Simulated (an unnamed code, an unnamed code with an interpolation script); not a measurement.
**G0W0 band structure of MgIn2S4 (Fd-3m)**

G0W0 gives levels on a mesh alone; what do the bands of MgIn2S4 (Fd-3m) look like between the points?

Program: the unnamed code. Level of theory: LDA, Wannier functions and G0W0, plane waves, PAW. Results are calculated unless marked as measured.

This is a report of a sequence of runs, with most program output left out.

## (1) Set-up

Symmetry: Fd-3m, No. 227, cubic system. Conventional cell: a = 10.687 Å, b = 10.687 Å, c = 10.687 Å, α = 90.00°, β = 90.00°, γ = 90.00°. Nearest to Mg lie 4 S at 2.48 Å. Nearest to In lie 6 S at 2.58 Å. Nearest to S lie 1 Mg at 2.48 Å and 3 In at 2.58 Å. Farther neighbours and most contacts between anions are not listed.

The cell and positions come from the Crystallography Open Database and are kept as given unless a step says otherwise.

## (2) LDA bands

The cheap functional maps the bands first; the places of the edges decide which points the dearer methods must see.

This step: DFT, LDA, plane waves, PAW; PAW set soft_1.

input.yaml reads:

```yaml
crystal:
  lattice:
    - [0.0, 5.3435, 5.3435]
    - [5.3435, 0.0, 5.3435]
    - [5.3435, 5.3435, 0.0]
  atoms:
    - { symbol: Mg, position: [0.0, 0.0, 0.0] }
    - { symbol: Mg, position: [0.25, 0.25, 0.25] }
    - { symbol: In, position: [0.625, 0.625, 0.625] }
    - { symbol: In, position: [0.125, 0.625, 0.625] }
    - { symbol: In, position: [0.625, 0.625, 0.125] }
    - { symbol: In, position: [0.625, 0.125, 0.625] }
    - { symbol: S, position: [0.384, 0.384, 0.384] }
    - { symbol: S, position: [0.402, 0.866, 0.866] }
    - { symbol: S, position: [0.384, 0.384, 0.848] }
    - { symbol: S, position: [0.866, 0.402, 0.866] }
    - { symbol: S, position: [0.848, 0.384, 0.384] }
    - { symbol: S, position: [0.866, 0.866, 0.866] }
    - { symbol: S, position: [0.384, 0.848, 0.384] }
    - { symbol: S, position: [0.866, 0.866, 0.402] }
kpoints:
  mp_grid: { grid: [2, 2, 2] }
  band_path:
    path:
      - [[0.0, 0.0, 0.0], [0.5, 0.0, 0.5], [0.625, 0.25, 0.625]]
      - [[0.375, 0.375, 0.75], [0.0, 0.0, 0.0], [0.5, 0.5, 0.5], [0.5, 0.25, 0.75], [0.5, 0.0, 0.5]]
    npoints: 10
hamiltonian:
  xc: lda
  pseudopotentials: { kind: paw, paw: { folder: soft_1 }, xc_functional: pbe }
scf:
  occupations: { method: fermi_dirac, width: 0.02 }
  n_extra_bands: 162
output:
  eigenvalues: true
  forces: true
  stress: true
  fatbands: true
  write_density: true
  write_potential: true
  elf: true
  volumetric_format: npy
```

The run is started by

```bash
> dft run input.yaml --threads 2 --pin off --max-ram 92160MiB --backend cuda --events-out ev --progress --plain --runs-dir out --devices 1 --max-vram 13GiB
```

The job ended after 14 s (1 × NVIDIA H100 80GB HBM3 (shared by 6 runs) with 2 threads of AMD EPYC 7R13 (Zen 3), shared host; peak memory 1.1 GiB; 15 s of CPU time).

This step gave:

| Quantity | Value |
| --- | --- |
| pressure | 0.4691 GPa |
| filled bands | 60 |
| gap | 1.708 eV |
| valence top at | Γ |
| conduction bottom at | Γ |
| least direct gap | 1.708 eV |

The gap is direct, at Γ.

The electronic bands at the labelled points (eV, zero at the top of the highest nominally filled band):

| point | band 57 | band 58 | band 59 | band 60 | band 61 | band 62 | band 63 | band 64 |
| --- | --- | --- | --- | --- | --- | --- | --- | --- |
| Γ | -0.20 | 0.00 | 0.00 | 0.00 | 1.71 | 1.71 | 1.71 | 1.86 |
| halfway | -0.38 | -0.38 | -0.17 | -0.05 | 2.24 | 2.60 | 2.60 | 3.08 |
| X | -0.43 | -0.43 | -0.13 | -0.13 | 3.33 | 3.33 | 3.61 | 3.61 |
| halfway | -0.53 | -0.47 | -0.22 | -0.11 | 3.35 | 3.39 | 3.60 | 3.61 |
| U | -0.79 | -0.54 | -0.40 | -0.07 | 3.33 | 3.49 | 3.57 | 3.62 |
| jump to K | -0.79 | -0.54 | -0.40 | -0.07 | 3.33 | 3.49 | 3.57 | 3.62 |
| halfway | -0.44 | -0.40 | -0.25 | -0.08 | 2.48 | 2.50 | 2.53 | 3.11 |
| Γ | -0.20 | 0.00 | 0.00 | 0.00 | 1.71 | 1.71 | 1.71 | 1.86 |
| halfway | -0.41 | -0.18 | -0.08 | -0.08 | 2.22 | 2.28 | 2.28 | 2.79 |
| L | -0.45 | -0.37 | -0.08 | -0.08 | 3.01 | 3.01 | 3.13 | 3.21 |
| halfway | -0.63 | -0.54 | -0.32 | -0.12 | 3.19 | 3.28 | 3.36 | 3.50 |
| W | -0.71 | -0.71 | -0.30 | -0.30 | 3.54 | 3.54 | 3.59 | 3.59 |
| halfway | -0.57 | -0.57 | -0.20 | -0.20 | 3.42 | 3.42 | 3.60 | 3.60 |
| X | -0.43 | -0.43 | -0.13 | -0.13 | 3.33 | 3.33 | 3.61 | 3.61 |

Electrostatic potential energy in the ac plane at fractional y = 0.384, with atoms of S within 0.2 Å of it. With pseudopotentials it is smooth inside the atoms' cores, unlike the true potential.

Ten even steps from '_' (-35 eV) to '@' (11 eV), each cell a mean:
```
@@@@@@@@@@##====**%%@@@@@@@@@@##--..::**@@
@@@@@@@@@@**..____==%%@@@@@@@@%%::____..**
%%@@@@@@@@##..__..__**@@@@@@@@%%==__..__::
##@@@@@@@@%%==__..__--%%@@@@@@@@##::____..
##@@@@@@@@@@%%==____--##@@@@@@@@@@##==::--
%%@@@@@@@@@@@@%%**++**%%@@@@@@@@@@@@%%%%##
@@@@@@@@@@@@@@@@@@%%%%@@@@@@@@@@@@@@@@@@@@
@@@@@@@@@@@@@@@@@@@@@@@@@@@@@@@@@@@@@@@@@@
@@@@@@@@@@@@@@@@@@@@@@@@@@@@@@@@@@@@@@@@@@
@@@@@@@@@@%%##%%%%@@@@@@@@@@@@%%##%%@@@@@@
@@@@@@@@@@##--::++%%@@@@@@@@%%**----**%%@@
@@@@@@@@@@**..____--%%@@@@@@%%++______==%%
@@@@@@@@@@##::__..__++%%@@@@@@**__....__**
%%@@%%%%@@%%++..____::%%@@@@@@%%==______==
%%%%%%%%%%%%%%++::..--##@@@@@@@@%%==....==
%%%%%%##**##%%%%##**##%%@@@@@@@@@@%%##**##
@@@@%%##****%%@@@@@@@@@@@@@@@@@@@@@@@@@@@@
@@@@@@%%####%%%%@@@@@@@@@@@@@@@@@@@@@@@@@@
@@@@@@@@%%%%%%%%@@@@@@@@@@@@@@@@@@@@@@@@@@
@@@@@@@@@@%%%%@@@@@@@@@@@@@@@@@@@@@@@@@@@@
@@@@@@@@@@%%%%%%@@@@@@@@@@@@@@%%####%%@@@@
```
Columns run along a (7.6 Å; values clipped at the 3rd and 97th percentile), rows up along c (7.6 Å). Atoms in or near the plane, at fractional coordinates: S at (0.38, 0.38), S at (0.38, 0.85), S at (0.87, 0.87), S at (0.85, 0.38).

ELF in the ac plane at fractional y = 0.384, with atoms of S within 0.2 Å of it. It is the smooth field of the valence electrons, not physical close to the nuclei.

Ten even steps from '0' (0.02) to '9' (0.88), each cell a mean:
```
300489999851026998897
620379856984015883269
841169710597213894028
962138940398411598438
973115886699621269989
863111478998521125889
641111135776311111356
210112111232111221112
000145542110013564200
000368986310026898741
100489989841137999985
510489734883127963598
841279820496215860069
961149962388413784159
971015998799511489789
971001599998521158999
861000147886411113678
421000012443111111134
000111111000001332100
000267764100014676420
000489998510026899863
```
Columns run along a (7.6 Å), rows up along c (7.6 Å). Atoms in or near the plane, at fractional coordinates: S at (0.38, 0.38), S at (0.38, 0.85), S at (0.87, 0.87), S at (0.85, 0.38).

## (3) Wannier functions (In:5s In:5p S:3p) on 4×4×4

Localised functions give a small Hamiltonian that interpolates between mesh points at no cost.

This step: maximally localised Wannier functions, LDA, plane waves, PAW; PAW set soft_1.

input.yaml, the sections that differ from step 2:

```yaml
kpoints:
  mp_grid: { grid: [2, 2, 2] }
scf:
  occupations: { method: fixed }
  n_extra_bands: 162
output:
  wannier:
    kmesh: [4, 4, 4]
    projections:
      - { species: In, l: s, shell: 5 }
      - { species: In, l: p, shell: 5 }
      - { species: S, l: p, shell: 3 }
    minimise: true
    write_hr: true
    seedname: w
    conv_tol: 1.0e-06
    max_iter: 20000
    stability_check: false
    disentanglement:
      window: [0.23, 17.6]
      frozen_window: [0.23, 9.54]
      conv_tol: 1.0e-08
# crystal, hamiltonian: as in step 2
```

It took 17 s on 1 × NVIDIA H100 80GB HBM3 (shared by 6 runs) with 2 threads; peak memory 1.4 GiB; 17 s of CPU time.

Numbers from this step:

| Item | Value |
| --- | --- |
| gauge-invariant spread | 92.90 Å² |
| diagonal spread | 0.003134 Å² |
| off-diagonal spread | 18.00 Å² |
| total spread | 110.9 Å² |
| least projectability | 0.2401 |
| localisation steps | 32 |
| disentanglement steps | 143 |
| r.m.s. interpolation error | 0.005597 eV |
| r.m.s. error near the gap | 0.007212 eV |

Near the gap the model misses directly solved bands by 7.2 meV r.m.s. and by 79 meV at most in the window tested. This tests the starting bands, not the corrections carried with them.

Wannier functions, by row:

| function | x (Å) | y (Å) | z (Å) | spread (Å²) | nearest atom | distance (Å) |
| --- | --- | --- | --- | --- | --- | --- |
| 1 | 6.679 | 6.679 | 6.679 | 3.296 | In3 | 0 |
| 2 | 6.679 | 4.008 | 4.008 | 3.296 | In4 | 0 |
| 3 | 4.008 | 4.008 | 6.679 | 3.296 | In5 | 0 |
| 4 | 4.008 | 6.679 | 4.008 | 3.296 | In6 | 0 |
| 5 | 6.679 | 6.679 | 6.679 | 4.223 | In3 | 0 |
| 6 | 6.679 | 6.679 | 6.679 | 4.223 | In3 | 0 |
| 7 | 6.679 | 6.679 | 6.679 | 4.223 | In3 | 0 |
| 8 | 6.679 | 4.008 | 4.008 | 4.223 | In4 | 0 |
| 9 | 6.679 | 4.008 | 4.008 | 4.223 | In4 | 0 |
| 10 | 6.679 | 4.008 | 4.008 | 4.223 | In4 | 0 |
| 11 | 4.008 | 4.008 | 6.679 | 4.223 | In5 | 0 |
| 12 | 4.008 | 4.008 | 6.679 | 4.223 | In5 | 0 |
| 13 | 4.008 | 4.008 | 6.679 | 4.223 | In5 | 0 |
| 14 | 4.008 | 6.679 | 4.008 | 4.223 | In6 | 0 |
| 15 | 4.008 | 6.679 | 4.008 | 4.223 | In6 | 0 |
| 16 | 4.008 | 6.679 | 4.008 | 4.223 | In6 | 0 |
| 17 | 4.059 | 4.059 | 3.851 | 1.96 | S7 | 0.26 |
| 18 | 3.851 | 4.059 | 4.059 | 1.96 | S7 | 0.26 |
| 19 | 4.059 | 3.851 | 4.059 | 1.96 | S7 | 0.26 |
| 20 | 9.3 | 6.731 | 6.523 | 1.96 | S8 | 0.26 |
| 21 | 9.507 | 6.731 | 6.731 | 1.96 | S8 | 0.26 |
| 22 | 9.3 | 6.523 | 6.731 | 1.96 | S8 | 0.26 |
| 23 | 6.628 | 6.628 | 3.851 | 1.96 | S9 | 0.26 |
| 24 | 6.836 | 6.628 | 4.059 | 1.96 | S9 | 0.26 |
| 25 | 6.628 | 6.836 | 4.059 | 1.96 | S9 | 0.26 |
| 26 | 6.731 | 9.3 | 6.523 | 1.96 | S10 | 0.26 |
| 27 | 6.523 | 9.3 | 6.731 | 1.96 | S10 | 0.26 |
| 28 | 6.731 | 9.507 | 6.731 | 1.96 | S10 | 0.26 |
| 29 | 4.059 | 6.628 | 6.836 | 1.96 | S11 | 0.26 |
| 30 | 3.851 | 6.628 | 6.628 | 1.96 | S11 | 0.26 |
| 31 | 4.059 | 6.836 | 6.628 | 1.96 | S11 | 0.26 |
| 32 | 9.3 | 9.3 | 9.507 | 1.96 | S12 | 0.26 |
| 33 | 9.507 | 9.3 | 9.3 | 1.96 | S12 | 0.26 |
| 34 | 9.3 | 9.507 | 9.3 | 1.96 | S12 | 0.26 |
| 35 | 6.628 | 4.059 | 6.836 | 1.96 | S13 | 0.26 |
| 36 | 6.836 | 4.059 | 6.628 | 1.96 | S13 | 0.26 |
| 37 | 6.628 | 3.851 | 6.628 | 1.96 | S13 | 0.26 |
| 38 | 6.731 | 6.731 | 9.507 | 1.96 | S14 | 0.26 |
| 39 | 6.523 | 6.731 | 9.3 | 1.96 | S14 | 0.26 |
| 40 | 6.731 | 6.523 | 9.3 | 1.96 | S14 | 0.26 |

Frozen up to 3.51 eV; above it the model need not follow the bands. The electronic bands at the labelled points (eV, zero at the valence-band top):

| point | band 57 | band 58 | band 59 | band 60 | band 61 | band 62 | band 63 | band 64 |
| --- | --- | --- | --- | --- | --- | --- | --- | --- |
| Γ | -0.20 | 0.00 | 0.00 | 0.00 | 1.71 | 1.71 | 1.71 | 1.86 |
| halfway | -0.38 | -0.38 | -0.17 | -0.05 | 2.24 | 2.60 | 2.60 | 3.08 |
| X | -0.43 | -0.43 | -0.13 | -0.13 | 3.33 | 3.33 | 3.62 | 3.62 |
| halfway | -0.53 | -0.47 | -0.22 | -0.11 | 3.36 | 3.40 | 3.62 | 3.62 |
| U | -0.79 | -0.54 | -0.40 | -0.07 | 3.34 | 3.51 | 3.58 | 3.64 |
| jump to K | -0.79 | -0.54 | -0.40 | -0.07 | 3.34 | 3.51 | 3.58 | 3.64 |
| halfway | -0.45 | -0.40 | -0.25 | -0.08 | 2.47 | 2.51 | 2.51 | 3.09 |
| Γ | -0.20 | 0.00 | 0.00 | 0.00 | 1.71 | 1.71 | 1.71 | 1.86 |
| halfway | -0.41 | -0.18 | -0.08 | -0.08 | 2.22 | 2.28 | 2.28 | 2.79 |
| L | -0.45 | -0.37 | -0.08 | -0.08 | 3.01 | 3.01 | 3.13 | 3.21 |
| halfway | -0.63 | -0.54 | -0.32 | -0.11 | 3.20 | 3.29 | 3.40 | 3.53 |
| W | -0.71 | -0.71 | -0.30 | -0.30 | 3.56 | 3.56 | 3.60 | 3.60 |
| halfway | -0.57 | -0.57 | -0.20 | -0.20 | 3.43 | 3.43 | 3.62 | 3.62 |
| X | -0.43 | -0.43 | -0.13 | -0.13 | 3.33 | 3.33 | 3.62 | 3.62 |

The same for Kohn-Sham, solved directly:

| point | band 57 | band 58 | band 59 | band 60 | band 61 | band 62 | band 63 | band 64 |
| --- | --- | --- | --- | --- | --- | --- | --- | --- |
| Γ | -0.20 | 0.00 | 0.00 | 0.00 | 1.71 | 1.71 | 1.71 | 1.86 |
| X | -0.43 | -0.43 | -0.13 | -0.13 | 3.33 | 3.33 | 3.61 | 3.61 |
| U | -0.79 | -0.54 | -0.40 | -0.07 | 3.33 | 3.49 | 3.57 | 3.62 |
| K | -0.79 | -0.54 | -0.40 | -0.07 | 3.33 | 3.49 | 3.57 | 3.62 |
| Γ | -0.20 | 0.00 | 0.00 | 0.00 | 1.71 | 1.71 | 1.71 | 1.86 |
| L | -0.45 | -0.37 | -0.08 | -0.08 | 3.01 | 3.01 | 3.13 | 3.21 |
| W | -0.71 | -0.71 | -0.30 | -0.30 | 3.54 | 3.54 | 3.59 | 3.59 |
| X | -0.43 | -0.43 | -0.13 | -0.13 | 3.33 | 3.33 | 3.61 | 3.61 |

## (4) G0W0 at every point of the mesh: 2×2×2 mesh, 799 empty bands, screening to 110 eV, PAW set soft_1 files

G0W0 replaces the xc potential by the self-energy, built once from these orbitals. Only a window of levels is corrected, while the sums run over the empty bands that the input names.

This step: G0W0 on LDA, plane waves, PAW; PAW set soft_1.

input.yaml, the sections that differ from step 3:

```yaml
scf:
  occupations: { method: fixed }
gw:
  n_empty_bands: 799
  ecut_chi: 110.0
  qp_bands: [v24, c5]
  screening: { model: contour_deformation }
# crystal, kpoints, hamiltonian: as in step 3
# output: removed
```

The job ended after 15 s (1 × NVIDIA H100 80GB HBM3 (shared by 6 runs) with 2 threads; peak memory 1.9 GiB; 17 s of CPU time).

Numbers from this step:

```
bands summed                                 : 859
RPA ε∞ on this mesh (eigenvalues)            : 7.918, 7.918, 7.918
plane waves in the screening matrix          : 821
q-points in the mesh                         : 8
G0W0 gap on the mesh                         : 2.719 eV
k of the valence top                         : 0, 0, 0
k of the conduction bottom                   : 0, 0, 0
starting gap on the mesh                     : 1.708 eV
Z at the valence top                         : 0.7475
Z at the conduction bottom                   : 0.7905
least direct G0W0 gap on the computed points : 2.719 eV
```

The gap on the mesh goes from 1.71 eV to 2.72 eV, a correction of +1.01 eV. Between the two edge states, bare exchange in place of the xc potential would open the gap by 6.86 eV, and correlation takes back 5.85 eV.

## (5) Interpolating the corrections

A script adds the corrections, carried to the Wannier functions and back, to the LDA levels, along the path and on a 9×9×9 mesh.

```
G0W0 gap over the zone     : 2.719 eV
valence top at             : Γ
conduction bottom at       : Γ
starting gap over the zone : 1.708 eV
least direct G0W0 gap      : 2.719 eV
G0W0 gap on the mesh       : 2.719 eV
valence width, start       : 5.647 eV
valence width, G0W0        : 5.713 eV
gap by a rigid shift       : 2.719 eV
```

Levels solved directly plus the interpolated quasiparticle correction. Limits: finite bands, cutoff and mesh; no spin-orbit coupling; coarse k mesh. The quasiparticle bands at the labelled points (eV, zero at the valence-band top of each set):

| point | band 57 | band 58 | band 59 | band 60 | band 61 |
| --- | --- | --- | --- | --- | --- |
| Γ | -0.20 | 0.00 | 0.00 | 0.00 | 2.72 |
| halfway | -0.41 | -0.41 | -0.18 | -0.04 | 3.30 |
| X | -0.47 | -0.47 | -0.13 | -0.13 | 4.50 |
| halfway | -0.58 | -0.51 | -0.20 | -0.10 | 4.52 |
| U | -0.84 | -0.59 | -0.33 | -0.05 | 4.49 |
| jump to K | -0.84 | -0.59 | -0.33 | -0.05 | 4.49 |
| halfway | -0.44 | -0.38 | -0.25 | -0.08 | 3.56 |
| Γ | -0.20 | 0.00 | 0.00 | 0.00 | 2.72 |
| halfway | -0.43 | -0.20 | -0.08 | -0.08 | 3.28 |
| L | -0.48 | -0.39 | -0.07 | -0.07 | 4.15 |
| halfway | -0.67 | -0.52 | -0.29 | -0.09 | 4.33 |
| W | -0.77 | -0.77 | -0.22 | -0.22 | 4.68 |
| halfway | -0.61 | -0.61 | -0.16 | -0.16 | 4.58 |
| X | -0.47 | -0.47 | -0.13 | -0.13 | 4.50 |

The same for LDA:

| point | band 57 | band 58 | band 59 | band 60 | band 61 |
| --- | --- | --- | --- | --- | --- |
| Γ | -0.20 | 0.00 | 0.00 | 0.00 | 1.71 |
| X | -0.43 | -0.43 | -0.13 | -0.13 | 3.33 |
| U | -0.79 | -0.54 | -0.40 | -0.07 | 3.33 |
| K | -0.79 | -0.54 | -0.40 | -0.07 | 3.33 |
| Γ | -0.20 | 0.00 | 0.00 | 0.00 | 1.71 |
| L | -0.45 | -0.37 | -0.08 | -0.08 | 3.01 |
| W | -0.71 | -0.71 | -0.30 | -0.30 | 3.54 |
| X | -0.43 | -0.43 | -0.13 | -0.13 | 3.33 |

Minima of the lowest conduction band, from levels solved directly at the displaced points, plus the interpolated correction; masses are left empty at degenerate points, on flat bands and where the interpolated correction rules the curvature; G0W0 masses are rough. Conduction valleys, by row:

| point | k (reciprocal lattice) | valleys in the zone | G0W0 level above the valence top (eV) | LDA level above the valence top (eV) | G0W0 principal masses (m_e) | LDA principal masses (m_e) |
| --- | --- | --- | --- | --- | --- | --- |
| Γ | 0.000 0.000 0.000 | 1 | 2.719 | 1.708 | - | - |

(Continued in part 2 of 2.)

[Paths, hosts, dates, memory and timing lines, banners, echoed tables and standing remarks are left out of the program output.]

[Logs are printed without paths, hosts, clocks, repeated set-up lines and the standing remarks that a program may print on its own settings, such as how far it seeks lower states.]

[Runs of the session that timed out or met a known fault of the program may be left out.]

[Hosts, paths, dates, database ids (printed as entryN), source tags and the programs' standing remarks are cut or masked in the printed files.]
